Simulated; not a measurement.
# V_K in KTaO3 (Pm-3m), charge 0, part 2 of 2

One charge state (0) of a vacancy in KTaO3 (Pm-3m), run in a cell of 40 host atoms with 1 K taken out.

Plane-wave PAW DFT, LDA; relaxation and single points of a defect supercell.

So far: The structure; Geometry, LDA.

## 3. Single point

Level of this step: plane-wave PAW DFT, LDA; single point of a neutral defect supercell on the structure relaxed with LDA.

This run also reports how far each state near the gap is spread, and the spin density at the nuclei.

q0_M1.point/input.yaml reads:

```yaml
crystal:
  checkpoint: "../q0_M1.relax.run"
  host: checkpoint
basis:
  ecutwfc: 420
  xc_grid: 2
hamiltonian:
  xc: lda
kpoints:
  mp_grid: { grid: [1, 1, 1], shift: [0.25, 0.25, 0.25] }
magnetization:
  spin_polarized: true
  initial_magnetization: 1
  spin_locking: { lock_magnetization: hard }
scf:
  occupations: { method: fixed }
  max_iter: 60
output:
  forces: true
  eigenvalues: true
  charged_corrections:
    epsilon: 5.45
    static_epsilon: 231.95
    defect_position: [0.25, 0.25, 0.25]
  eigenstates: { localisation: true }
  populations: true
  efg: {}
checkpoint:
  write: "../q0_M1.point.run"
  compress: false
  write_wavefunctions: false
  write_every: 100000
```

Launch:

```
dft run input.yaml --threads 2 --pin off --max-ram 3768MiB --backend cpu --events-out ev --progress --plain --runs-dir out
```

Numbers of over 12 decimals in the logs are rounded to 6 here.

Output:

```text
[...]
crystal.checkpoint: the structure is that of <dir>, a `relax` run, at its step 5: its result, under lda at a charge of 0 e; 39 atoms read, 0 with a starting moment; no density is read with it (checkpoint.read); crystal.structure_sha256 for this input is
Ta: output.efg is read without spin–orbit coupling, which moves field gradients at and beside such atoms by some per cent and up to a factor of two; PAW files take it under magnetization.noncollinear and magnetization.spin_orbit
[...]
Crystal: 39 atoms, lattice volume = 493.780 Å³
Basis set: ecut = 420 eV, 9771 PW (Γ), exchange–correlation on 108×108×108 points (8 copies of the dense FFT grid, shifted against one another)
Bands: 195, of which v1, the nominal top of the filled ones, is band 156 counted from 1 (155 counted from 0)
Symmetry: 1 space group operations
[...]
k-points: 1
[...]
Starting moments: Σ|m| = 1 μB on 39 of 39 sites
[...]
SCF iter   1: F=—  HF=-101313.076082 eV  |F-HF|=—  |Δ(HF+E_count)|=         —  Δρ=3.01e-2 (↑2.77e-2 ↓3.01e-2)  dr2=1.88e1  dr2_m=5.57e-2  M=1.000 μB ∫|m|=1.053 μB  β_m=0.30  ethr=3.10e-3  ⟨swp⟩=5.0  Hψ=1374  notcnv=0  defer=68
[...]
SCF iter  22: F=-101307.081821 eV  HF=-101307.081821 eV  |F-HF|=1.12e-9  |Δ(HF+E_count)|=  1.46e-10  Δρ=4.07e-7 (↑2.20e-7 ↓4.07e-7)  dr2=1.81e-9  dr2_m=1.14e-10  M=1.000 μB ∫|m|=1.246 μB  ethr=1.24e-12  ⟨swp⟩=2.0  Hψ=677  notcnv=0
SCF 1 converged in 22 iterations: F = -101307.081821 eV  dr2 = 1.81e-9
[...]
SCF converged after 22 iterations
[...]
Magnetization: 1.0000 μB (156.0000 up, 155.0000 down)
Absolute magnetization: 1.2462 μB (∫|ρ↑−ρ↓|, with the PAW one-centre terms)
[...]
Per-site moments (μB) at R_I (Å): [(-0.00508298, 0.809939), (0.033999, 0.809502), (0.034101, 0.809939), [... 36 left out ...]
Free energy (F): -101307.081821 eV
[...]
Internal energy: -101307.081821 eV  (E = F + TS)
E sigma→0 (E₀):  -101307.081821 eV
Fermi energy:    7.986046 (↑ 7.918338, ↓ 7.986046) eV
[...]
--- Forces (eV/Å), atoms counted from 1 ---
  atom   1  Ta     0.01838442     0.01402540     0.01135867
  atom   2  O     -0.00673393    -0.00722680    -0.00330853
  atom   3  O     -0.00332188    -0.00044512    -0.00426346
  atom   4  O     -0.00507978    -0.00397004    -0.00463893
  [... 2 atoms left out ...]
  atom   7  O      0.00248232    -0.00234045    -0.00256317
  [... 1 atom left out ...]
  atom   9  O      0.00177648    -0.00085720    -0.00085551
  [... 3 atoms left out ...]
  atom  13  O      0.00045269    -0.00236312     0.00229663
  [... 5 atoms left out ...]
  atom  19  O      0.00240543     0.00120393     0.00225059
  [... 2 atoms left out ...]
  atom  22  O     -0.00163327    -0.00184763     0.00088821
  atom  23  O     -0.00069293     0.00065989     0.00450359
  [... 3 atoms left out ...]
  atom  27  O      0.00342826     0.00518001     0.00120867
  [... 5 atoms left out ...]
  atom  33  O      0.00255778     0.00314378     0.00288609
  [... 6 atoms left out ...]
  max |Σ_I F_I| component: 8.11e-6 eV/Å
--- PAW observables at the nuclei: V_zz in 10²¹ V/m², potentials from the cell's mean, atoms counted from 1 ---
  [... 4 lines on atoms farther from the defect left out ...]
  atom   3  O  V_zz =    -1.756121   η = 0.1328   by run symmetry: allowed
            electrostatic potential = -625.800711 V   contact ρ = 2124.711660 e/Å³   contact ρ_s (e/Å³): all electrons +0.006842, valence +0.068330
  atom   4  O  V_zz =    -1.755204   η = 0.1345   by run symmetry: allowed
[...]
atom   7  O  V_zz =    -1.162530   η = 0.5226   by run symmetry: allowed
[...]
atom   9  O  V_zz =    -1.163706   η = 0.5143   by run symmetry: allowed
[...]
atom  13  O  V_zz =    -1.165311   η = 0.5168   by run symmetry: allowed
[...]
atom  19  O  V_zz =    -1.762802   η = 0.1406   by run symmetry: allowed
[...]
atom  22  O  V_zz =    -1.165796   η = 0.5225   by run symmetry: allowed
[...]
atom  23  O  V_zz =    -1.162738   η = 0.5169   by run symmetry: allowed
[...]
atom  27  O  V_zz =    -1.760450   η = 0.1419   by run symmetry: allowed
[...]
atom  33  O  V_zz =    -1.759925   η = 0.1421   by run symmetry: allowed
[...]
--- Band table (eV) ---
[...]
--- Löwdin populations: 39 sites ---
  site symbol       q [e]    m [muB]
     0     Ta     11.3927    -0.0160
     1      O      6.6846     0.0396
     2      O      6.6846     0.0397
     3      O      6.6846     0.0397
  [... 2 atoms left out ...]
     6      O      6.6818     0.0490
  [... 1 atom left out ...]
     8      O      6.6818     0.0491
  [... 3 atoms left out ...]
    12      O      6.6818     0.0492
  [... 5 atoms left out ...]
    18      O      6.6847     0.0396
  [... 2 atoms left out ...]
    21      O      6.6818     0.0491
    22      O      6.6817     0.0491
  [... 3 atoms left out ...]
    26      O      6.6847     0.0396
  [... 5 atoms left out ...]
    32      O      6.6848     0.0395
  [... 6 atoms left out ...]
  spilling = 0.004993 (of n_electrons = 311.000000)
```

Wall time 83 s (2 threads of Arm Neoverse N1, shared host); peak memory 1.2 GiB.

States next to the filling edge at the first k-point, on the run's own zero (eigenstates.tsv). The participation number counts the atoms that a state is spread over, of 39; bands count from 0.

| spin | band | energy (eV) | occupation | participation | largest share on | share |
| --- | --- | --- | --- | --- | --- | --- |
| down | 149 | 7.273 | 1.00 | 22.7 | O18 | 0.06 |
| down | 150 | 7.905 | 1.00 | 23.4 | O28 | 0.06 |
| down | 151 | 7.905 | 1.00 | 23.4 | O32 | 0.06 |
| down | 152 | 7.942 | 1.00 | 24.3 | O17 | 0.05 |
| down | 153 | 7.986 | 1.00 | 24.1 | O23 | 0.05 |
| down | 154 | 7.986 | 1.00 | 24.1 | O12 | 0.05 |
| down | 155 | 8.043 | 0.00 | 24.4 | O8 | 0.05 |
| down | 156 | 11.197 | 0.00 | 18.7 | Ta1 | 0.08 |
| down | 157 | 11.313 | 0.00 | 19.5 | Ta36 | 0.08 |
| down | 158 | 11.313 | 0.00 | 19.5 | Ta36 | 0.08 |
| down | 159 | 11.354 | 0.00 | 18.6 | Ta1 | 0.08 |
| up | 150 | 7.842 | 1.00 | 23.1 | O28 | 0.06 |
| up | 151 | 7.842 | 1.00 | 23.1 | O32 | 0.06 |
| up | 152 | 7.864 | 1.00 | 24.1 | O17 | 0.05 |
| up | 153 | 7.908 | 1.00 | 22.5 | O3 | 0.07 |
| up | 154 | 7.908 | 1.00 | 22.5 | O4 | 0.06 |
| up | 155 | 7.918 | 1.00 | 24.5 | O38 | 0.05 |
| up | 156 | 11.198 | 0.00 | 18.7 | Ta1 | 0.08 |
| up | 157 | 11.304 | 0.00 | 19.4 | Ta36 | 0.08 |
| up | 158 | 11.305 | 0.00 | 19.4 | Ta36 | 0.08 |
| up | 159 | 11.348 | 0.00 | 18.5 | Ta1 | 0.08 |
| up | 160 | 11.348 | 0.00 | 18.5 | Ta1 | 0.08 |

Under LDA at one point at (¼, ¼, ¼), the highest filled state is spin down, spread over 24 of 39 atoms, and the lowest empty one, 0.06 eV above it, is spin down, spread over 24 of 39 atoms.

Löwdin populations of the atoms near the centre, and their excess over far atoms of the same element, which can also hold differences between inequivalent host sites (the log counts sites from 0):

| atom | distance from the centre (Å) | electrons | excess |
| --- | --- | --- | --- |
| O9 | 2.82 | 6.682 | -0.036 |
| O23 | 2.82 | 6.682 | -0.036 |
| O27 | 2.82 | 6.685 | -0.033 |
| O7 | 2.82 | 6.682 | -0.036 |
| O22 | 2.83 | 6.682 | -0.035 |
| O19 | 2.83 | 6.685 | -0.033 |
| O3 | 2.83 | 6.685 | -0.033 |
| O13 | 2.83 | 6.682 | -0.036 |

The largest moments in the atoms' spheres: O12 0.05, O8 0.05, O24 0.05, O38 0.05, O39 0.05, O37 0.05 μB.

Contact couplings A = (2/3) μ0 ge μB gN μN ρs / (2S h), for each element's most abundant magnetic isotope:

| atom | isotope | distance from the centre (Å) | contact spin density (e/Å³) | A (MHz) |
| --- | --- | --- | --- | --- |
| Ta6 | 181Ta | 3.40 | -0.261 | -20.9 |
| Ta16 | 181Ta | 3.40 | -0.261 | -20.9 |
| Ta11 | 181Ta | 3.41 | -0.261 | -20.9 |
| Ta26 | 181Ta | 3.39 | -0.260 | -20.9 |
| Ta21 | 181Ta | 3.40 | -0.260 | -20.9 |
| Ta31 | 181Ta | 3.41 | -0.260 | -20.9 |
| Ta1 | 181Ta | 3.41 | -0.253 | -20.3 |
| Ta36 | 181Ta | 3.39 | -0.252 | -20.2 |
| O12 | 17O | 4.84 | 0.0129 | -1.2 |
| O8 | 17O | 4.83 | 0.0129 | -1.2 |

From the caveats of place-levels on the LDA run of this state at one point at (¼, ¼, ¼), each cut to its opening words:

- charge 0 (1 μB): a band-filling correction moves a carrier to the host's band edge, which changes its energy by -0.160 eV
- charge 0 (1 μB): its alignment with the host at atomic sites is doubtful: the mean over the far sites moves by -0.0847 eV from their farther parts to their nearer, more than [...]

## 4. Outcome

| Quantity | Value |
| --- | --- |
| charge | 0 |
| total moment | 1.00 μB, locked in the input |
| energy gained in the first finished relaxation of this state as set up | 1.10 eV, from the randomly displaced start |
| largest displacement from the ideal sites | 0.04 Å |
| atoms nearest to the centre | O 2.82, O 2.82, O 2.82, O 2.82, O 2.83, O 2.83, O 2.83, O 2.83, O 2.83, O 2.83, O 2.83, O 2.84 Å |
| highest filled state at the first k-point | spin down, spread over 24 of 39 atoms |
| lowest empty state at the first k-point | 0.06 eV above it, spin down, spread over 24 of 39 atoms |
| largest moment in an atom's sphere | 0.05 μB on O12; 5 others come within a tenth of that |

**Reading.** At charge 0 the cell relaxes by 1.10 eV from its start (a figure that depends in part on that start) in its first finished relaxation; after the last one (LDA) atoms stand up to 0.04 Å from the ideal sites; at the first k-point the highest filled state is spread over 24 of 39 atoms and the lowest empty one lies 0.06 eV above it. place-levels (LDA) holds charge 0 at 1 μB, and puts (+1/0) at 0.00 eV (with band filling) and (0/−1) at 0.00 eV (with band filling) above the valence top, with a gap of 2.14 eV. The energy fell by 1.102 eV from the randomly displaced start; against the sites as typed, O19 ends farthest off, by 0.04 Å, once the mean shift is taken out. Under LDA at one point at (¼, ¼, ¼), the place-levels run that reads this state adds a band-filling term of -0.16 eV, which it does where it finds carriers beyond a band edge of the host. Under LDA the spin or a carrier reads as spread out; as far as it is, those hyperfine couplings shrink as the cell grows and aren't those of a centre alone. Limits: one k-point off the zone centre stands for the whole zone; the images are only 7.9 Å apart; the static dielectric constant is over ten times the electronic one, which points to a soft mode and may be far too large; LDA makes the gap too small and tends to spread out bound carriers; spin–orbit coupling, which can matter with heavy atoms, is left out.

[Logs are printed without paths, hosts, clocks, repeated set-up lines and the standing remarks that a program may print on its own settings, such as how far it seeks lower states.]

[Hosts, paths, dates, database ids (printed as entryN), source tags and the programs' standing remarks are cut or masked in the printed files.]

[A defect's name tells the site on which it was built; relaxed atoms can leave that site.]

[For some hosts the program warned that the k-mesh of the response run may be too coarse for force constants and the static dielectric constant; such warnings are not shown here.]
